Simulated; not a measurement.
# The (100) face of rock-salt YN (8-atom slab): surface electronic structure, part 3 of 3

How far below the vacuum do the levels of the (100) face of rock-salt YN (8-atom slab) lie, and where along the normal do they sit?

DFT, PBE, plane-wave PAW, default files, scalar-relativistic (the session's first sound run).

So far, ionisation potential, upper face (eV): step 3 (relaxing the atoms) 3.15; step 4 (layer-resolved bands, DOS and potential) 3.15.

### Step 5. With LDA

This step: DFT, LDA, plane-wave PAW, default files, scalar-relativistic.

The run is repeated with LDA on the same cell, to see how much the levels hang on the functional.

input.yaml

```yaml
crystal:
  lattice:
    - [3.4485597718, 0.0, 0.0]
    - [-3.4485597718, 3.4485597718, 0.0]
    - [0.0, 0.0, 21.3155]
  atoms:
    - { symbol: "Y", position: [1.0, 1.0, 0.6694445215] }
    - { symbol: "N", position: [1.0, 0.5, 0.6677132962] }
    - { symbol: "N", position: [1.0, 1.0, 0.55720016] }
    - { symbol: "Y", position: [1.0, 0.5, 0.55720016] }
    - { symbol: "N", position: [1.0, 0.5, 0.44279984] }
    - { symbol: "Y", position: [1.0, 1.0, 0.44279984] }
    - { symbol: "N", position: [1.0, 1.0, 0.3322867038] }
    - { symbol: "Y", position: [1.0, 0.5, 0.3305554785] }
kpoints:
  mp_grid: { grid: [10, 10, 1] }
scf:
  occupations: { method: fermi_dirac, width: 0.02 }
  n_extra_bands: 8
hamiltonian:
  xc: lda
  pseudopotentials: { kind: paw }
output:
  forces: true
  write_potential: true
  volumetric_format: []
  eigenstates:
    kpoints:
      - [0.5, 0.0, 0.0]
      - [0.45833333, 0.0, 0.0]
      - [0.41666667, 0.0, 0.0]
      - [0.375, 0.0, 0.0]
      - [0.33333333, 0.0, 0.0]
      - [0.29166667, 0.0, 0.0]
      # [... 29 more points ...]
      - [0.05555556, 0.05555556, 0.0]
      - [0.02777778, 0.02777778, 0.0]
    e_range: [-8.0, 6.0]
    unfold:
      supercell_matrix: [[1, 0, 0], [0, 1, 0], [0, 0, 1]]
      layers: { axis: 3, edges: [0.140743, 0.4142, 0.5858, 0.586269, 0.859257] }
```

Started as:

```bash
$ dft run input.yaml --threads 4 --pin off --max-ram 8192MiB --backend cpu --events-out ev --progress --plain --runs-dir out
```

Run time: 7 s. Hardware: 4 threads of Arm Neoverse V2, shared host; peak memory 0.67 GiB.

Numbers from this step:

| Item | Value |
| --- | --- |
| free energy | -16490.9862 eV |
| Fermi energy | 3.659 eV |
| gap on the k-mesh | 0.1988 eV |
| ionisation potential, upper face | 3.490 eV |
| upper vacuum level less the lowest empty level (Kohn–Sham affinity) | 3.291 eV |
| ionisation potential, lower face | 3.490 eV |

A(k,E), total over k along the path and E. Zero: valence-band maximum.

Ten even steps from '0' (0.02 eV⁻¹) to '9' (6.93 eV⁻¹), each cell a mean:
```
001342333332332332234423333323
012334322233112232222342222331
322125322341000112221343234300
111112444410000111211034444000
121100222200000011100002221000
320000122100000000000002220000
100000143000000000000001420000
321111497200000001000014961000
664335889710000134311258896100
776668845973223566766788469632
988777322598767888898873226987
244453333356887444554443333578
013443111243222444444431112432
000220000024444321134300000244
000000000002443100000000000034
000000000000110000000000000001
000000000000000000000000000000
000000000000000000000000000000
000000000000000000000000000000
000000000000000000000000000000
000000000000000000000000000000
000000000000000000000000000000
```
Columns: k along the path (Å⁻¹) from 0 to 5.15 (not evenly spaced); rows upwards: E (eV) from -7.59 to 3.59.

Peaks of A(k,E) at the labelled points: for each region the eleven nearest the zero at most, each over 6 % of that point's highest, and the highest may be left out; weight and spread sum the levels within three half widths or 0.3 eV, so near peaks share levels. Peaks of the spectral function, the first 40 of 79 rows:

| point | weight on | E (eV) | A (1/eV) | weight near the peak | rms spread of levels (eV) |
| --- | --- | --- | --- | --- | --- |
| (½,0) | total | -1.63 | 9.311 | 8 | 0.2 |
| (½,0) | total | -0.53 | 6.902 | 4 | 0.023 |
| (½,0) | total | 0.93 | 3.465 | 2 | 0 |
| (½,0) | total | 2.35 | 3.355 | 2 | 0 |
| (½,0) | top | -1.61 | 1.905 | 1.925 | 0.224 |
| (½,0) | top | -1.23 | 1.803 | 1.925 | 0.224 |
| (½,0) | top | -0.53 | 2.5 | 1.475 | 0.023 |
| (½,0) | top | 0.93 | 1.206 | 0.697 | 0 |
| (½,0) | top | 2.35 | 1.294 | 0.777 | 0 |
| (½,0) | middle | -1.63 | 5.484 | 4.131 | 0.146 |
| (½,0) | middle | -0.55 | 1.907 | 1.046 | 0.022 |
| (½,0) | middle | 0.93 | 1.046 | 0.601 | 0 |
| (½,0) | middle | 2.35 | 0.763 | 0.444 | 0 |
| Γ | total | -2.27 | 2.974 | 2 | 0.086 |
| Γ | total | -1.33 | 2.748 | 2 | 0.173 |
| Γ | total | -0.53 | 8.03 | 9 | 0.316 |
| Γ | total | -0.13 | 7.169 | 9 | 0.274 |
| Γ | total | 0.75 | 2.521 | 2 | 0.283 |
| Γ | total | 1.71 | 3.757 | 3 | 0.2 |
| Γ | total | 2.09 | 2.614 | 4 | 0.399 |
| Γ | total | 2.65 | 2.167 | 2 | 0.275 |
| Γ | total | 3.53 | 3.389 | 2 | 0 |
| Γ | top | -2.23 | 0.723 | 0.457 | 0.083 |
| Γ | top | -1.35 | 1.013 | 0.821 | 0.173 |
| Γ | top | -1.03 | 1.047 | 1.237 | 0.354 |
| Γ | top | -0.11 | 2.621 | 2.338 | 0.209 |
| Γ | top | 0.75 | 0.908 | 0.582 | 0.267 |
| Γ | top | 1.69 | 1.453 | 1.211 | 0.204 |
| Γ | top | 2.09 | 1.016 | 1.396 | 0.338 |
| Γ | top | 2.65 | 0.503 | 0.607 | 0.253 |
| Γ | top | 3.53 | 0.99 | 0.585 | 0 |
| Γ | middle | -2.31 | 1.569 | 1.078 | 0.084 |
| Γ | middle | -0.53 | 5.282 | 3.926 | 0.224 |
| Γ | middle | 0.01 | 1.976 | 4.312 | 0.289 |
| Γ | middle | 1.71 | 0.741 | 0.446 | 0.159 |
| Γ | middle | 2.67 | 1.146 | 0.714 | 0.178 |
| Γ | middle | 3.53 | 1.395 | 0.825 | 0 |
| (0,½) | total | -3.89 | 3.686 | 4 | 0.284 |
| (0,½) | total | -3.35 | 3.843 | 4 | 0.284 |
| (0,½) | total | -2.11 | 7.816 | 8 | 0.269 |

The planar mean, electrostatic potential oscillates, so the rows of the table below give means over windows of 1 Å about each position, cut where the curve ends. Its maxima inside the range that stand out by 2 % of the span (Å: eV): 8.3: 0.311, 10.7: 0.386, 13.0: 0.311. Its minima: 7.1: -16.4, 9.5: -16.5, 11.8: -16.5, 14.2: -16.4.

From the valence-band maximum. Planar mean, electrostatic potential against z; means over each step:

| z (Å) | planar mean, electrostatic potential (eV) |
| --- | --- |
| 0 | 3.49 |
| 1 | 3.49 |
| 2 | 3.49 |
| 3 | 3.49 |
| 4 | 3.45 |
| 5 | 3.14 |
| 6 | -0.461 |
| 7 | -13.5 |
| 8 | -2.49 |
| 9 | -9.60 |
| 10 | -7.70 |
| 11 | -3.13 |
| 12 | -13.1 |
| 13 | -1.38 |
| 14 | -12.1 |
| 15 | -4.59 |
| 16 | 2.76 |
| 17 | 3.42 |
| 18 | 3.48 |
| 19 | 3.49 |
| 20 | 3.49 |
| 21 | 3.49 |

Levels are drawn here with a half width of 0.2 eV, so heights of A(k,E) don't compare between steps with other widths.

The two runs compared:

| quantity | this run | base run | difference |
| --- | --- | --- | --- |
| ionisation potential, upper face (eV) | 3.4898 | 3.1531 | 0.337 |
| upper vacuum level less the lowest empty level (Kohn–Sham affinity) (eV) | 3.2911 | 2.8622 | 0.429 |
| gap on the k-mesh (eV) | 0.19878 | 0.29089 | -0.0921 |

One result that differs is the gap on the k-mesh, 0.199 eV against 0.291 eV.

### Step 6. Other settings: scf.algorithm = "direct_min" and basis.ecutrho_ratio = 12

This step: DFT, PBE, plane-wave PAW, default files, scalar-relativistic; changed: scf.algorithm = "direct_min", basis.ecutrho_ratio = 12.

Some settings are changed to see whether the read-outs move.

input.yaml, the sections that differ from step 5:

```yaml
scf:
  occupations: { method: fermi_dirac, width: 0.02 }
  n_extra_bands: 8
  algorithm: direct_min
hamiltonian:
  xc: pbe
  pseudopotentials: { kind: paw }
output:
  forces: true
  write_potential: true
  volumetric_format: []
  dos:
    projected: true
    de: 0.05
    e_range: [-30, 12]
    method: { smearing: { sigma: 0.12, scheme: gaussian } }
basis:
  ecutrho_ratio: 12
# crystal, kpoints: as in step 5
```

Wall time 16 s (4 threads); peak memory 1.2 GiB.

This step gave:

```
free energy                                                         : -16942.8642 eV
Fermi energy                                                        : 4.038 eV
gap on the k-mesh                                                   : 0.2909 eV
ionisation potential, upper face                                    : 3.153 eV
upper vacuum level less the lowest empty level (Kohn–Sham affinity) : 2.862 eV
ionisation potential, lower face                                    : 3.153 eV
```

The two runs compared:

| quantity | this run | base run | difference |
| --- | --- | --- | --- |
| ionisation potential, upper face (eV) | 3.153 | 3.1531 | -1.0e-4 |
| upper vacuum level less the lowest empty level (Kohn–Sham affinity) (eV) | 2.8621 | 2.8622 | -1.0e-4 |
| gap on the k-mesh (eV) | 0.29095 | 0.29089 | 5.4e-5 |

The ionisation potential, upper vacuum level less the lowest empty level (Kohn–Sham affinity) and gap on the k-mesh move by 0.00 eV at most against the base run, so this change doesn't matter for them.

### Step 7. Results

```json
{
 "ionisation potential": "3.15 eV",
 "electron affinity (Kohn–Sham)": "2.86 eV",
 "states held at the top": "-0.17 eV at Γ (48 % on each face); 1.61 eV at Γ (42 % on each face); -1.98 eV at (0,½) (47 % on each face)",
 "Y 4d centre of the filled part above −10 eV, from the plotted curve, layer 3": "-2.08 eV",
 "Y 4d centre of the filled part above −10 eV, from the plotted curve, layer 1": "-1.78 eV"
}
```

What this shows: The valence top of the (100) face of rock-salt YN (8-atom slab) lies 3.15 eV below the vacuum and the lowest empty level 2.86 eV. The gap on the path is direct at Γ. 3 levels of weight over 0.3 between −3.0 and 3.0 eV at the labelled points keep to the outer layers (over 36 % in the top region, under 6 % in the middle), as surface states do (in so thin a slab a quantum-well level with a node in the middle can look the same); of these the nearest to the zero is at -0.17 eV (Γ). At 21.2 eV the valence spectrum has its highest listed peaks within 10.2 eV at 1.7 eV (N 2p), 2.6 eV (N 2p) and 3.1 eV (N 2p). At 1486.7 eV the valence spectrum has its highest listed peaks within 13 eV at 1.8 eV (Y 4d), 2.6 eV (Y 4d), 3.1 eV (Y 4d) and 11.8 eV (N 2s), and the deeper Y 4p line at 21.0 eV is higher still (without the spin–orbit splitting that a measurement shows). The shell named is the one with most of the intensity, cross sections included, not always the one with most states there. With LDA, the ionisation potential moves from 3.15 to 3.49 eV. The slab's own atoms span 7.2 Å, so bulk bands appear as a few quantum-well levels, and states of the two faces can mix. The affinity uses the Kohn–Sham gap, which is too small, so the true affinity is lower and the true ionisation potential usually higher.

[Logs are printed without paths, hosts, clocks, repeated set-up lines and the standing remarks that a program may print on its own settings, such as how far it seeks lower states.]

[Hosts, paths, dates, database ids (printed as entryN), source tags and the programs' standing remarks are cut or masked in the printed files.]

[Maps of the electrostatic potential energy from the program leave out the sawtooth potential of an applied field or a dipole correction, so their vacuum need not be flat; work functions include it.]
